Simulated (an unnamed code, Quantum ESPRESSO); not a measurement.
**KBr (Pm-3m): Raman and infrared activity**

Which lines does KBr (Pm-3m) show in Raman and infrared spectra?

Main program and level: Quantum ESPRESSO 8.0 development, patched; DFT LDA, scalar-relativistic, plane waves, PseudoDojo norm-conserving pseudopotentials.

Most raw output is cut from this account.

**1. The structure**

The structure is cubic, space group Pm-3m (No. 221). Conventional cell: a = 4.043 Å, b = 4.043 Å, c = 4.043 Å, α = 90.00°, β = 90.00°, γ = 90.00°. Nearest to K lie 8 Br at 3.50 Å. Nearest to Br lie 8 K at 3.50 Å. Farther neighbours and most contacts between anions are not listed.

As a file:

```
K Br
1.0
     4.04350    0.00000    0.00000
     0.00000    4.04350    0.00000
     0.00000    0.00000    4.04350
K Br
1 1
Direct
  0.00000 0.00000 0.00000
  0.50000 0.50000 0.50000
```

**2. A first look**

A cheap run with smearing and empty bands tells whether the crystal has a gap, which decides between fixed occupations and smearing later on.

Input file probe.in:

```
&CONTROL
  calculation = 'scf'
  prefix      = 'x'
  outdir      = './tmp'
  pseudo_dir  = './pseudo'
  tprnfor     = .true.
  tstress     = .true.
  verbosity   = 'high'
/
&SYSTEM
  ibrav       = 1
  celldm(1)   = 7.6411057
  nat         = 2
  ntyp        = 2
  ecutwfc     = 72.0
  occupations = 'smearing'
  smearing    = 'gaussian'
  degauss     = 0.01
/
&ELECTRONS
  conv_thr         = 1.0d-07
  mixing_beta      = 0.7
  electron_maxstep = 100
/
ATOMIC_SPECIES
 K      39.0983  K.upf
 Br     79.9040  Br.upf
ATOMIC_POSITIONS crystal
 K      0.000000000   0.000000000   0.000000000
 Br     0.500000000   0.500000000   0.500000000
K_POINTS automatic
 4 4 4 0 0 0
```

Launch:

```bash
$ OMP_NUM_THREADS=1 mpirun -n 2 pw.x -nk 2 -in probe.in > probe.out
```

Hardware: 2 MPI ranks of Intel Xeon Platinum 8488C (Sapphire Rapids), shared host.

This step gave:

```
volume per atom   : 33.06 Å³
pressure          : -2.619 GPa
gap on the k-mesh : 3.468 eV
```

A gap of 3.5 eV opens on this mesh, so the crystal is taken as an insulator; the start stands at -2.6 GPa.

**3. Relaxing the cell and atoms**

The relaxation runs at a cutoff a fifth above that of the response, since stress converges more slowly with the basis than frequencies do. Forces and stress are brought to rest with tight thresholds.

Input file relax.in:

```
&CONTROL
  calculation   = 'vc-relax'
  prefix        = 'x'
  outdir        = './tmp'
  pseudo_dir    = './pseudo'
  tprnfor       = .true.
  tstress       = .true.
  forc_conv_thr = 2.0d-05
  etot_conv_thr = 1.0d-07
  nstep         = 40
/
&SYSTEM
  ibrav       = 1
  celldm(1)   = 7.6411057
  nat         = 2
  ntyp        = 2
  ecutwfc     = 86
  occupations = 'fixed'
  nbnd        = 10
/
&ELECTRONS
  conv_thr         = 1.0d-11
  mixing_beta      = 0.7
  electron_maxstep = 100
/
&IONS
/
&CELL
  press_conv_thr = 0.2
/
ATOMIC_SPECIES
 K      39.0983  K.upf
 Br     79.9040  Br.upf
ATOMIC_POSITIONS crystal
 K      0.000000000   0.000000000   0.000000000
 Br     0.500000000   0.500000000   0.500000000
K_POINTS automatic
 6 6 6 0 0 0
```

Launch:

```bash
$ OMP_NUM_THREADS=1 mpirun -n 2 pw.x -nk 2 -in relax.in > relax.out
```

Relaxation path:

```
step  energy less that of the first step (eV)  largest force (eV/Å)  pressure (GPa)  volume (Å³)
   1                                   0.0000                0.0000           -2.66        66.11
   2                                  -0.0144                0.0000           -2.52        65.22
   3                                  -0.0342                0.0000           -2.29        63.90
   4                                  -0.0598                0.0000           -1.89        61.95
   5                                  -0.0869                0.0000           -1.12        59.10
   6                                  -0.0974                0.0000            0.31        55.38
   7                                  -0.0981                0.0000           -0.03        56.14
   8                                  -0.0981                0.0000            0.00        56.07
   9                                  -0.0981                0.0000            0.00        56.06
  10                                  -0.0980                0.0000            0.00        56.06
```

```csv
"conventional cell, symmetrised",before,after,change
a (Å),4.043,3.827,-5.3 %
b (Å),4.043,3.827,-5.3 %
c (Å),4.043,3.827,-5.3 %
volume (Å³/atom),33.06,28.03,-15.2 %
```

The relaxed structure:

```
K Br
1.0
     3.82734    0.00000    0.00000
     0.00000    3.82734    0.00000
     0.00000    0.00000    3.82734
K Br
1 1
Direct
  0.00000 0.00000 0.00000
  0.50000 0.50000 0.50000
```

The last row of the table of steps is pw.x's closing run on a basis chosen anew for the final cell, so its energy can jump.

Read from the output:

| Quantity | Value |
| --- | --- |
| volume per atom | 28.03 Å³ |
| pressure | -0.001 GPa |
| gap on the k-mesh | 4.033 eV |

The volume changes by -15.2 % from the cell with which this run began.

**4. Ground state**

Perturbation theory inherits every error of the wavefunctions, so the threshold is set near the limit of the arithmetic. With a gap, occupations are fixed, which also allows the response to an electric field.

Input file scf.in:

```
&CONTROL
  calculation = 'scf'
  prefix      = 'x'
  outdir      = './tmp'
  pseudo_dir  = './pseudo'
  tprnfor     = .true.
  tstress     = .true.
/
&SYSTEM
  ibrav       = 1
  celldm(1)   = 7.23262398
  nat         = 2
  ntyp        = 2
  ecutwfc     = 72.0
  occupations = 'fixed'
  nbnd        = 10
/
&ELECTRONS
  conv_thr         = 1.0d-12
  mixing_beta      = 0.7
  electron_maxstep = 100
/
ATOMIC_SPECIES
 K      39.0983  K.upf
 Br     79.9040  Br.upf
ATOMIC_POSITIONS crystal
 K      0.000000000   0.000000000   0.000000000
 Br     0.500000000   0.500000000   0.500000000
K_POINTS automatic
 6 6 6 0 0 0
```

Launch:

```bash
$ OMP_NUM_THREADS=1 mpirun -n 2 pw.x -nk 2 -in scf.in > scf.out
```

Read from the output:

```
pressure : -0.006000 GPa
```

The cell stands at -0.0060 GPa, close enough for phonons.

**5. Zone-centre response**

At q = 0 one unit cell holds all displacements; symmetry groups them into irreducible representations that are solved one by one. The response to a field gives ε∞ and the Born charges, which polar modes need. Third-order response adds the Raman tensors.

Input file ph.in:

```
phonons
&INPUTPH
  prefix = 'x'
  outdir = './tmp'
  fildyn = 'g.dyn'
  tr2_ph = 1.0d-18
  epsil  = .true.
  lraman = .true.
  elop   = .true.
/
0.000000000000 0.000000000000 0.000000000000
```

Launch:

```bash
$ OMP_NUM_THREADS=1 mpirun -n 2 ph.x -nk 2 -in ph.in > ph.out
```

Read from the output:

```
miss of the charge sum rule                                       : 0.007370 e
largest acoustic frequency at the zone centre before the sum rule : -0.81 cm⁻¹
highest optical zone-centre mode (no LO-TO term)                  : 106.1 cm⁻¹
lowest optical zone-centre mode                                   : 106.1 cm⁻¹
mean high-frequency dielectric constant                           : 3.147
largest Born charge in size (third of the trace)                  : 1.202 e
```

Born charge (rows field, columns displacement), before the sum rule (e), principal values of the symmetric part by kind of site:

| atom | atoms with these values | low | middle | high | mean |
| --- | --- | --- | --- | --- | --- |
| K1 | 1 | 1.19 | 1.19 | 1.19 | 1.19 |
| Br2 | 1 | -1.20 | -1.20 | -1.20 | -1.20 |

In full for K1:

```
1.19 0.00 0.00
0.00 1.19 0.00
0.00 0.00 1.19
```

High-frequency dielectric tensor:

```
3.15 0.00 0.00
0.00 3.15 0.00
0.00 0.00 3.15
```

The acoustic modes at Γ come out as far as 0.8 cm⁻¹ from zero, where they should vanish, a small numerical error; the Born charges miss their sum rule by 0.0074 e, which is good.

**6. Modes with the sum rule**

A rigid shift of the crystal must cost nothing, but grids and finite bases break this; the acoustic sum rule is imposed before the matrix is diagonalised again. With Born charges the intensities follow, and the static dielectric tensor.

Input file dynmat.in:

```
&INPUT
  fildyn = 'g.dyn'
  asr    = 'simple'
  fileig = 'dynmat.eig'
  lperm  = .true.
/
```

Launch:

```bash
$ dynmat.x -in dynmat.in > dynmat.out
```

This step gave:

| Item | Value |
| --- | --- |
| mean static dielectric constant | 7.412 |

Unit eigenvectors of the mass-weighted matrix after the sum rule; no LO-TO term. Modes at Γ, with each element's share of the kinetic energy:

```csv
mode,frequency (cm⁻¹),symmetry,K %,Br %
1,0.0,acoustic,33,67
2,0.0,acoustic,33,67
3,0.0,acoustic,33,67
4,106.1,T1u,67,33
5,106.1,T1u,67,33
6,106.1,T1u,67,33
```

Displacements in mode 4 (106.1 cm⁻¹), the largest set to 1:
```
K1   0.00  0.00  1.00
Br2  0.00  0.00 -0.49
```

Degenerate modes summed, no LO-TO term. Lines of the infrared spectrum (strongest = 100):

```csv
position (cm⁻¹),lines merged,label,"IR intensity, relative"
106,3,T1u,100
```

Static dielectric tensor (ions relaxed, fixed cell):

```
7.41 0.00 0.00
0.00 7.41 0.00
0.00 0.00 7.41
```

The rule moves no optical mode by more than 0.1 cm⁻¹.

**7. Sum rules set otherwise (asr crystal)**

The rule can be imposed in more than one way; the choices should agree where the raw error is small.

Input file dynmat.in:

```
&INPUT
  fildyn = 'g.dyn'
  asr    = 'crystal'
  fileig = 'dynmat.eig'
  lperm  = .true.
/
```

Launch:

```bash
$ dynmat.x -in dynmat.in > dynmat.out
```

Zone-centre frequencies as printed; negative means imaginary. Modes:

| mode | frequency (cm⁻¹) |
| --- | --- |
| 1 | 0 |
| 2 | 0 |
| 3 | 0 |
| 4 | 106.1 |
| 5 | 106.1 |
| 6 | 106.1 |

Against the first rule no mode moves by more than 0.1 cm⁻¹.

**8. Sum rules set otherwise: a sum rule for molecules or wires on a crystal**

This rule also removes rotations, which suits molecules and not a crystal; it is tried to see the harm.

Input file dynmat.in:

```
&INPUT
  fildyn = 'g.dyn'
  asr    = 'zero-dim'
  fileig = 'dynmat.eig'
  lperm  = .true.
/
```

Launch:

```bash
$ dynmat.x -in dynmat.in > dynmat.out
```

The run ended normally, but on settings that are not sound.

The fault: a sum rule for molecules or wires on a crystal; 2 optical modes are projected out to zero frequency, as if they were rotations, and the static dielectric tensor is spoilt.

For a crystal the rule has to be 'simple' or 'crystal'.

Zone-centre frequencies as printed; negative means imaginary. Modes:

```
mode  frequency (cm⁻¹)
   1                 0
   2                 0
   3                 0
   4                 0
   5                 0
   6             106.1
```

**9. Modes along a direction of q (1 0 0)**

A longitudinal polar mode sets up a macroscopic field that stiffens it; the term hangs on the direction from which q goes to zero.

Input file dynmat.in:

```
&INPUT
  fildyn = 'g.dyn'
  asr    = 'simple'
  fileig = 'dynmat.eig'
  q(1)   = 1.0
  q(2)   = 0.0
  q(3)   = 0.0
/
```

Launch:

```bash
$ dynmat.x -in dynmat.in > dynmat.out
```

Numbers from this step:

- highest mode moved by the LO-TO term: 162.8 cm⁻¹

Zone-centre frequencies as printed; negative means imaginary. Modes:

```csv
mode,frequency (cm⁻¹)
1,0
2,0
3,0
4,106.1
5,106.1
6,162.8
```

The field moves one mode, from 106 to 163 cm⁻¹; the others stay.

**10. The same in the unnamed code**

A second program on the same cell, potentials, cutoff and meshes tests the implementation of the phonon response, not its convergence. Its field response is summed in its own way. Its k mesh is centred on Γ.

This step: DFT LDA, scalar-relativistic, plane waves, PseudoDojo norm-conserving pseudopotentials (unnamed code).

Input file input.yaml:

```yaml
crystal:
  lattice:
    - [3.827339785, 0.0, 0.0]
    - [0.0, 3.827339785, 0.0]
    - [0.0, 0.0, 3.827339785]
  atoms:
    - { symbol: K, position: [0.0, 0.0, 0.0] }
    - { symbol: Br, position: [0.5, 0.5, 0.5] }
kpoints:
  mp_grid: { grid: [6, 6, 6] }
hamiltonian:
  xc: lda
  pseudopotentials: { kind: nc, accuracy: standard }
scf:
  occupations: { method: fixed }
output:
  eigenvalues: true
basis:
  ecutwfc: 979.61
phonons:
  method: dfpt
  dielectric: true
  rigid_motions: translations
  raman: true
```

Launch:

```bash
$ dft run input.yaml --threads 2 --pin off --max-ram 4096MiB --backend cpu --events-out ev --progress --plain --runs-dir out
```

The job ended after 58 s (2 threads; peak memory 0.81 GiB).

Read from the output:

```
sum-rule residual before enforcement             : 3.88e-4 eV/Å²
miss of the charge sum rule                      : 2.83e-4 e
estimated error of the dielectric tensor         : 0.006861
estimated error of the Born charges              : 0.009577 e
mean high-frequency dielectric constant          : 3.132
largest Born charge in size (third of the trace) : 1.194 e
mean static dielectric constant                  : 7.368
highest mode moved by the LO-TO term             : 162.7 cm⁻¹
```

Transverse modes. Infrared lines, with heights relative to the strongest:

```csv
position (cm⁻¹),label,"IR intensity ((D/Å)²/amu), degenerate modes summed, relative"
106,T1u,100
```

The log warns that the force constants on this k mesh are to be taken as unconverged.

**11. Side by side: QE PseudoDojo and the unnamed code, PseudoDojo**

Worked out from the results:

```yaml
root_mean_square_difference: 0.01 cm⁻¹
largest_difference: 0.01 cm⁻¹
```

Frequencies side by side, by row:

| q (reciprocal lattice) | mode | QE PseudoDojo (cm⁻¹) | unnamed code, PseudoDojo (cm⁻¹) |
| --- | --- | --- | --- |
| 0 0 0 | 1 | 0 | 0 |
| 0 0 0 | 2 | 0 | 0 |
| 0 0 0 | 3 | 0 | 0 |
| 0 0 0 | 4 | 106.1 | 106.1 |
| 0 0 0 | 5 | 106.1 | 106.1 |
| 0 0 0 | 6 | 106.1 | 106.1 |

The two runs side by side. Further quantities:

```csv
quantity,QE PseudoDojo,"unnamed code, PseudoDojo"
mean ε∞,3.147,3.132
"largest Born charge in size (e; the first before, the second after the charge sum rule)",1.202,1.194
summed IR intensity ((D/Å)²/amu),3.786,3.76
```

At the zone centre the largest difference (acoustic modes at Γ apart) is 0.009 % of the highest mode.

**12. Results**

| Property | Result |
| --- | --- |
| space group after relaxation | Pm-3m |
| volume per atom | 28.0 Å³ |
| gap on the k-mesh | 4.03 eV |
| highest optical zone-centre mode (no LO-TO term) | 106.1 cm⁻¹ |
| highest mode moved by the LO-TO term | 162.8 cm⁻¹ |
| mean high-frequency dielectric constant | 3.15 |
| largest Born charge in size (third of the trace) | 1.20 e |
| mean static dielectric constant | 7.41 |
| imaginary optical modes at the zone centre (no q mesh in this session) | none |
| largest difference from the unnamed code, PseudoDojo | 0.01 cm⁻¹ |

No mode is Raman active in this structure; the strongest infrared line lies at 106 cm⁻¹. At the LDA level the optical modes of KBr (Pm-3m) at the zone centre (no LO-TO term) lie at 106 cm⁻¹. Along the directions run, the highest mode that the macroscopic field moves lies at 163 cm⁻¹. Lattice motion raises the mean dielectric constant from 3.147 to 7.412. The Born charge of Br is -1.202 e against a formal charge of -1, somewhat above it. The Lyddane-Sachs-Teller relation holds: (ωLO/ωTO)² is 2.36 and ε₀/ε∞ is 2.36. QE PseudoDojo and the unnamed code, PseudoDojo agree to 0.01 cm⁻¹ (0.009 % of the highest mode compared) on all solved modes but the acoustic ones at Γ, without the LO-TO term. These are harmonic frequencies at zero temperature: anharmonic shifts and linewidths and thermal expansion are left out. The unnamed code's log warns that force constants on this k mesh are to be taken as unconverged, an error that the frequencies of both programs share. The build is a development version in which the Raman tensors of release 7.5 are mended; dynmat.x leaves out the electro-optic term of LO lines. The structure comes from a database and need not be the phase that is stable at ambient conditions.

[Host names and launcher messages were left out of these logs when they were recorded.]

[Logs are printed without paths, hosts, clocks, repeated set-up lines and the standing remarks that a program may print on its own settings, such as how far it seeks lower states.]

[Hosts, paths, dates, database ids (printed as entryN), source tags and the programs' standing remarks are cut or masked in the printed files.]
